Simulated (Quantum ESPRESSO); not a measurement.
# Grüneisen parameters and expansion of KI (Fm-3m), part 2 of 8

Aim: how the vibrations of KI shift with volume, and the expansion that follows.

Experimental results on record:
- volume expansion coefficient 113.7 1e-6/K near room temperature (given in “Descriptors for thermal expansion in solids”, 2017, arXiv:1701.03966)

Quantum ESPRESSO 7.5; DFT LDA, scalar-relativistic, plane waves, GBRV ultrasoft pseudopotentials.

So far. Step 2 (Probe on a coarse mesh): The start is under -1.8 GPa at this level and looks like an insulator or semiconductor on this mesh.

**3. Relaxation**

Phonons are second derivatives about a minimum, so cell and atoms are relaxed first, inside the symmetry of the start.

The input, relax.in:

```
&control
   calculation = 'vc-relax'
   prefix = 'x'
   outdir = './tmp'
   pseudo_dir = './pseudo'
   tprnfor = .true.
   tstress = .true.
   forc_conv_thr = 2.0d-05
   etot_conv_thr = 1.0d-07
   nstep = 40
/
&system
   ibrav = 0
   nat = 2
   ntyp = 2
   ecutwfc = 40.0
   ecutrho = 240.0
   occupations = 'fixed'
   nbnd = 10
/
&electrons
   conv_thr = 1.0d-11
   mixing_beta = 0.7
   electron_maxstep = 100
/
&ions
/
&cell
   press_conv_thr = 0.1
/
ATOMIC_SPECIES
 K      39.0983  K.upf
 I     126.9045  I.upf
CELL_PARAMETERS angstrom
     0.000000000    3.532775000    3.532775000
     3.532775000    0.000000000    3.532775000
     3.532775000    3.532775000    0.000000000
ATOMIC_POSITIONS crystal
 K      0.000000000   0.000000000   0.000000000
 I      0.500000000   0.500000000   0.500000000
K_POINTS automatic
 6 6 6 0 0 0
```

Started as:

```
OMP_NUM_THREADS=1 mpirun -n 8 pw.x -nk 8 -in relax.in > relax.out
```

Log:

```text
[banner, memory and clock lines left out]
Program PWSCF v.7.5

     Message from routine setup:
     using ibrav=0 with symmetry is DISCOURAGED, use correct ibrav instead

     G-vector sticks info

     bravais-lattice index     =            0
     lattice parameter (alat)  =       9.4413  a.u.
     unit-cell volume          =     595.0789 (a.u.)^3
     number of atoms/cell      =            2
     number of atomic types    =            2
     number of electrons       =        16.00
     number of Kohn-Sham states=           10
     kinetic-energy cutoff     =      40.0000  Ry
     charge density cutoff     =     240.0000  Ry
     scf convergence threshold =      1.0E-11
     mixing beta               =       0.7000
     number of iterations used =            8  plain     mixing
     energy convergence thresh.=      1.0E-07
     force convergence thresh. =      2.0E-05
     press convergence thresh. =      1.0E-01
     Exchange-correlation= SLA  PZ   NOGX NOGC
                           (   1   1   0   0   0   0   0)
     nstep                     =           40

     celldm(1)=   9.441258  celldm(2)=   0.000000  celldm(3)=   0.000000
     celldm(4)=   0.000000  celldm(5)=   0.000000  celldm(6)=   0.000000

     crystal axes: (cart. coord. in units of alat)
               a(1) = (   0.000000   0.707107   0.707107 )
               a(2) = (   0.707107   0.000000   0.707107 )
               a(3) = (   0.707107   0.707107   0.000000 )

     reciprocal axes: (cart. coord. in units 2 pi/alat)
               b(1) = ( -0.707107  0.707107  0.707107 )
               b(2) = (  0.707107 -0.707107  0.707107 )
               b(3) = (  0.707107  0.707107 -0.707107 )

     PseudoPot. # 1 for K  read from file:
     ./pseudo/K.upf
     Pseudo is Ultrasoft + core correction, Zval =  9.0
     Using radial grid of  841 points,  6 beta functions with:
                l(1) =   0
                l(2) =   0
                l(3) =   1
                l(4) =   1
                l(5) =   2
                l(6) =   2
     Q(r) pseudized with  6 coefficients,  rinner =    1.500   1.500   1.500
                                                       1.500   1.500

     PseudoPot. # 2 for I  read from file:
     ./pseudo/I.upf
     Pseudo is Ultrasoft + core correction, Zval =  7.0
     Using radial grid of  893 points,  6 beta functions with:
                l(1) =   0
                l(2) =   0
                l(3) =   1
                l(4) =   1
                l(5) =   2
                l(6) =   2
     Q(r) pseudized with  8 coefficients,  rinner =    1.500   1.500   1.500
                                                       1.500   1.500

     atomic species   valence    mass     pseudopotential
     K                 9.00    39.09830     K ( 1.00)
     I                 7.00   126.90450     I ( 1.00)

     48 Sym. Ops., with inversion, found

   Cartesian axes

     site n.     atom                  positions (alat units)
         1        K      tau(   1) = (   0.0000000   0.0000000   0.0000000  )
         2        I      tau(   2) = (   0.7071068   0.7071068   0.7071068  )

     number of k points=    16
                       cart. coord. in units 2pi/alat
        k(    1) = (   0.0000000   0.0000000   0.0000000), wk =   0.0092593
        k(    2) = (   0.1178511   0.1178511  -0.1178511), wk =   0.0740741
        k(    3) = (   0.2357023   0.2357023  -0.2357023), wk =   0.0740741
        k(    4) = (  -0.3535534  -0.3535534   0.3535534), wk =   0.0370370
        k(    5) = (   0.2357023   0.0000000  -0.0000000), wk =   0.0555556
        k(    6) = (   0.3535534   0.1178511  -0.1178511), wk =   0.2222222
        k(    7) = (  -0.2357023  -0.4714045   0.4714045), wk =   0.2222222
        k(    8) = (  -0.1178511  -0.3535534   0.3535534), wk =   0.2222222
        k(    9) = (   0.0000000  -0.2357023   0.2357023), wk =   0.1111111
        k(   10) = (   0.4714045   0.0000000  -0.0000000), wk =   0.0555556
        k(   11) = (  -0.1178511  -0.5892557   0.5892557), wk =   0.2222222
        k(   12) = (  -0.0000000  -0.4714045   0.4714045), wk =   0.1111111
        k(   13) = (  -0.7071068   0.0000000   0.0000000), wk =   0.0277778
        k(   14) = (  -0.2357023  -0.4714045   0.7071068), wk =   0.2222222
        k(   15) = (  -0.1178511  -0.3535534   0.5892557), wk =   0.2222222
        k(   16) = (  -0.7071068   0.2357023   0.0000000), wk =   0.1111111

     Dense  grid:    37461 G-vectors     FFT dimensions: (  48,  48,  48)

     Smooth grid:    20179 G-vectors     FFT dimensions: (  40,  40,  40)

     Check: negative core charge=   -0.000002

     Initial potential from superposition of free atoms

     starting charge      15.4971, renormalised to      16.0000
     Starting wfcs are   12 randomized atomic wfcs

     per-process dynamical memory:    42.6 Mb

     Self-consistent Calculation

     iteration #  1     ecut=    40.00 Ry     beta= 0.70
     Davidson diagonalization with overlap
     ethr =  1.00E-02,  avg # of iterations =  5.3

     Threshold (ethr) on eigenvalues was too large:
     Diagonalizing with lowered threshold

     Davidson diagonalization with overlap
     ethr =  5.66E-04,  avg # of iterations =  3.4

     total energy              =    -121.84145863 Ry
     estimated scf accuracy    <       0.08559788 Ry

     iteration #  2     ecut=    40.00 Ry     beta= 0.70
     Davidson diagonalization with overlap
     ethr =  5.35E-04,  avg # of iterations =  2.9

     total energy              =    -121.86807750 Ry
     estimated scf accuracy    <       0.00682747 Ry

     iteration #  3     ecut=    40.00 Ry     beta= 0.70
     Davidson diagonalization with overlap
     ethr =  4.27E-05,  avg # of iterations =  8.8

     total energy              =    -121.87094923 Ry
     estimated scf accuracy    <       0.00085110 Ry

     iteration #  4     ecut=    40.00 Ry     beta= 0.70
     Davidson diagonalization with overlap
     ethr =  5.32E-06,  avg # of iterations =  8.1

     total energy              =    -121.87139599 Ry
     estimated scf accuracy    <       0.00033514 Ry

     iteration #  5     ecut=    40.00 Ry     beta= 0.70
     Davidson diagonalization with overlap
     ethr =  2.09E-06,  avg # of iterations =  3.8

     total energy              =    -121.87141509 Ry
     estimated scf accuracy    <       0.00003421 Ry

     iteration #  6     ecut=    40.00 Ry     beta= 0.70
     Davidson diagonalization with overlap
     ethr =  2.14E-07,  avg # of iterations =  5.4

     total energy              =    -121.87144175 Ry
     estimated scf accuracy    <       0.00001828 Ry

     iteration #  7     ecut=    40.00 Ry     beta= 0.70
[...]
b(1) = ( -0.736482  0.736482  0.736482 )
               b(2) = (  0.736482 -0.736482  0.736482 )
               b(3) = (  0.736482  0.736482 -0.736482 )

     PseudoPot. # 1 for K  read from file:
     ./pseudo/K.upf
     Pseudo is Ultrasoft + core correction, Zval =  9.0
     Using radial grid of  841 points,  6 beta functions with:
                l(1) =   0
                l(2) =   0
                l(3) =   1
                l(4) =   1
                l(5) =   2
                l(6) =   2
     Q(r) pseudized with  6 coefficients,  rinner =    1.500   1.500   1.500
[...]
PseudoPot. # 2 for I  read from file:
     ./pseudo/I.upf
     Pseudo is Ultrasoft + core correction, Zval =  7.0
     Using radial grid of  893 points,  6 beta functions with:
                l(1) =   0
                l(2) =   0
                l(3) =   1
                l(4) =   1
                l(5) =   2
                l(6) =   2
     Q(r) pseudized with  8 coefficients,  rinner =    1.500   1.500   1.500
[...]
atomic species   valence    mass     pseudopotential
     K                 9.00    39.09830     K ( 1.00)
     I                 7.00   126.90450     I ( 1.00)

     48 Sym. Ops., with inversion, found

   Cartesian axes

     site n.     atom                  positions (alat units)
         1        K      tau(   1) = (  -0.0000000   0.0000000   0.0000000  )
         2        I      tau(   2) = (   0.6789035   0.6789035   0.6789035  )

     number of k points=    16
                       cart. coord. in units 2pi/alat
[...]
k(    9) = (  -0.0000000  -0.2454939   0.2454939), wk =   0.1111111
        k(   10) = (   0.4909878   0.0000000  -0.0000000), wk =   0.0555556
        k(   11) = (  -0.1227469  -0.6137347   0.6137347), wk =   0.2222222
        k(   12) = (  -0.0000000  -0.4909878   0.4909878), wk =   0.1111111
        k(   13) = (  -0.7364817   0.0000000  -0.0000000), wk =   0.0277778
        k(   14) = (  -0.2454939  -0.4909878   0.7364817), wk =   0.2222222
        k(   15) = (  -0.1227469  -0.3682408   0.6137347), wk =   0.2222222
        k(   16) = (  -0.7364817   0.2454939   0.0000000), wk =   0.1111111

     Dense  grid:    33079 G-vectors     FFT dimensions: (  45,  45,  45)

     Smooth grid:    18053 G-vectors     FFT dimensions: (  40,  40,  40)

     Check: negative core charge=   -0.000002

     Initial potential from superposition of free atoms

     starting charge      15.4971, renormalised to      16.0000
     Starting wfcs are   12 randomized atomic wfcs

     per-process dynamical memory:    38.8 Mb

     Self-consistent Calculation

[...]
c_bands:  1 eigenvalues not converged
     c_bands:  1 eigenvalues not converged
[...]
total energy              =    -121.87441723 Ry
[...]
iteration # 18     ecut=    40.00 Ry     beta= 0.70
     Davidson diagonalization with overlap
     ethr =  1.23E-13,  avg # of iterations =  6.0

     total energy              =    -121.87441723 Ry
     estimated scf accuracy    <          5.1E-11 Ry

     iteration # 19     ecut=    40.00 Ry     beta= 0.70
     Davidson diagonalization with overlap
     ethr =  1.23E-13,  avg # of iterations =  1.6

     total energy              =    -121.87441723 Ry
     estimated scf accuracy    <          2.4E-11 Ry

     iteration # 20     ecut=    40.00 Ry     beta= 0.70
     Davidson diagonalization with overlap
     ethr =  1.23E-13,  avg # of iterations =  1.0

     total energy              =    -121.87441723 Ry
     estimated scf accuracy    <          3.5E-11 Ry

     iteration # 21     ecut=    40.00 Ry     beta= 0.70
     Davidson diagonalization with overlap
     ethr =  1.23E-13,  avg # of iterations =  2.1

     total energy              =    -121.87441723 Ry
     estimated scf accuracy    <          6.6E-12 Ry

     iteration # 22     ecut=    40.00 Ry     beta= 0.70
     Davidson diagonalization with overlap
     ethr =  1.00E-13,  avg # of iterations =  1.0

     total energy              =    -121.87441723 Ry
     estimated scf accuracy    <          6.1E-12 Ry

     iteration # 23     ecut=    40.00 Ry     beta= 0.70
     Davidson diagonalization with overlap
     ethr =  1.00E-13,  avg # of iterations =  1.0

     total energy              =    -121.87441723 Ry
     estimated scf accuracy    <          3.7E-12 Ry

     iteration # 24     ecut=    40.00 Ry     beta= 0.70
     Davidson diagonalization with overlap
     ethr =  1.00E-13,  avg # of iterations =  1.3

     total energy              =    -121.87441723 Ry
     estimated scf accuracy    <          4.6E-13 Ry

     iteration # 25     ecut=    40.00 Ry     beta= 0.70
     Davidson diagonalization with overlap
     ethr =  1.00E-13,  avg # of iterations =  1.0

     End of self-consistent calculation

          k = 0.0000 0.0000 0.0000 (  2229 PWs)   bands (ev):

[...]
k = 0.1227 0.1227-0.1227 (  2232 PWs)   bands (ev):

[...]
k = 0.2455 0.2455-0.2455 (  2247 PWs)   bands (ev):

[...]
k =-0.3682-0.3682 0.3682 (  2252 PWs)   bands (ev):

[...]
k = 0.2455 0.0000-0.0000 (  2233 PWs)   bands (ev):

[...]
k = 0.3682 0.1227-0.1227 (  2251 PWs)   bands (ev):

[...]
k =-0.2455-0.4910 0.4910 (  2261 PWs)   bands (ev):

[...]
k =-0.1227-0.3682 0.3682 (  2240 PWs)   bands (ev):

[...]
k =-0.0000-0.2455 0.2455 (  2243 PWs)   bands (ev):

   -26.0073  -9.9037  -9.7238  -9.7040  -8.5152   0.9806   1.6802   1.7028
     7.3962   8.0017

          k = 0.4910 0.0000-0.0000 (  2253 PWs)   bands (ev):

   -26.0054  -9.8475  -9.7313  -9.7313  -8.5569   0.7933   1.6375   1.6375
     6.7626   7.7627

          k =-0.1227-0.6137 0.6137 (  2256 PWs)   bands (ev):

   -26.0043  -9.8469  -9.7545  -9.7326  -8.5242   0.7860   1.3348   1.5435
     6.9460   8.3192

          k =-0.0000-0.4910 0.4910 (  2259 PWs)   bands (ev):

   -26.0043  -9.9061  -9.7667  -9.7215  -8.4265   0.8167   1.0515   1.4955
     7.7610   9.1498

          k =-0.7365 0.0000-0.0000 (  2272 PWs)   bands (ev):

   -26.0039  -9.7919  -9.7405  -9.7405  -8.6202   0.7665   1.5495   1.5495
     6.4648   7.7723

          k =-0.2455-0.4910 0.7365 (  2246 PWs)   bands (ev):

   -26.0050  -9.9126  -9.7429  -9.7226  -8.4484   0.7271   1.4027   1.4940
     7.5827   8.3904

          k =-0.1227-0.3682 0.6137 (  2248 PWs)   bands (ev):

   -26.0043  -9.9082  -9.7517  -9.7339  -8.4264   0.7631   1.1843   1.4119
     8.1195   8.4333

          k =-0.7365 0.2455 0.0000 (  2250 PWs)   bands (ev):

   -26.0039  -9.8126  -9.7785  -9.7527  -8.5111   0.9137   1.2874   1.2920
     7.3401   8.4668

     highest occupied, lowest unoccupied level (ev):     2.0011    5.9051

!    total energy              =    -121.87441723 Ry
     estimated scf accuracy    <          7.1E-14 Ry

     The total energy is the sum of the following terms:
     one-electron contribution =     -26.28705016 Ry
     hartree contribution      =      18.03595116 Ry
     xc contribution           =     -56.41798382 Ry
     ewald contribution        =     -57.20533440 Ry

     convergence has been achieved in  25 iterations

     Forces acting on atoms (cartesian axes, Ry/au):

     atom    1 type  1   force =    -0.00000000    0.00000000   -0.00000000
     atom    2 type  2   force =     0.00000000   -0.00000000    0.00000000

     Total force =     0.000000     Total SCF correction =     0.000000

     Computing stress (Cartesian axis) and pressure

          total   stress  (Ry/bohr**3)                   (kbar)     P=       -2.92
  -0.00001984  -0.00000000  -0.00000000           -2.92       -0.00       -0.00
   0.00000000  -0.00001984   0.00000000            0.00       -2.92        0.00
  -0.00000000   0.00000000  -0.00001984           -0.00        0.00       -2.92

     XML data file, charge density, pseudopotentials, collected wavefunctions
```

Run time: 44 s. Hardware: 8 MPI ranks of Arm Neoverse N1, shared host.

Relaxation path:

```
step  energy less that of the first step (eV)  largest force (eV/Å)  volume (Å³)
   1                                   0.0000                0.0000        88.18
   2                                  -0.0087                0.0000        87.38
   3                                  -0.0208                0.0000        86.18
   4                                  -0.0362                0.0000        84.40
   5                                  -0.0529                0.0000        81.79
   6                                  -0.0625                0.0000        77.97
   7                                  -0.0625                0.0000        78.05
   8                                  -0.0625                0.0000        78.05
   9                                  -0.0404                0.0000        78.05
```

| conventional cell, symmetrised | before | after | change |
| --- | --- | --- | --- |
| a (Å) | 7.066 | 6.784 | -4.0 % |
| b (Å) | 7.066 | 6.784 | -4.0 % |
| c (Å) | 7.066 | 6.784 | -4.0 % |
| volume (Å³/atom) | 44.09 | 39.02 | -11.5 % |

The relaxed structure:

```cif
data_structure
_symmetry_space_group_name_H-M 'P 1'
_symmetry_Int_Tables_number 1
_cell_length_a 4.7968
_cell_length_b 4.7968
_cell_length_c 4.7968
_cell_angle_alpha 60.000
_cell_angle_beta 60.000
_cell_angle_gamma 60.000
_cell_volume 78.05
loop_
_atom_site_label
_atom_site_type_symbol
_atom_site_fract_x
_atom_site_fract_y
_atom_site_fract_z
_atom_site_occupancy
K1 K 0.00000 0.00000 0.00000 1
I2 I 0.50000 0.50000 0.50000 1
```

This step gave:

- volume per atom: 39.02 Å³
- pressure: -0.292 GPa
- gap on the k-mesh: 3.904 eV

After the last step pw.x solved the final cell once more on a basis chosen for it, which moves the energy without moving the atoms.

(Continued in part 3 of 8.)

[Logs are printed without paths, hosts, clocks, repeated set-up lines and the standing remarks that a program may print on its own settings, such as how far it seeks lower states.]

[Hosts, paths, dates, database ids (printed as entryN), source tags and the programs' standing remarks are cut or masked in the printed files.]

[A step with changed settings may run another functional than the one named; its input shows which.]

[Pressures of single members of a volume series are the stress at the run's cutoff; with an incomplete basis they can lie off −dE/dV of the same runs, and they are not shown converged.]
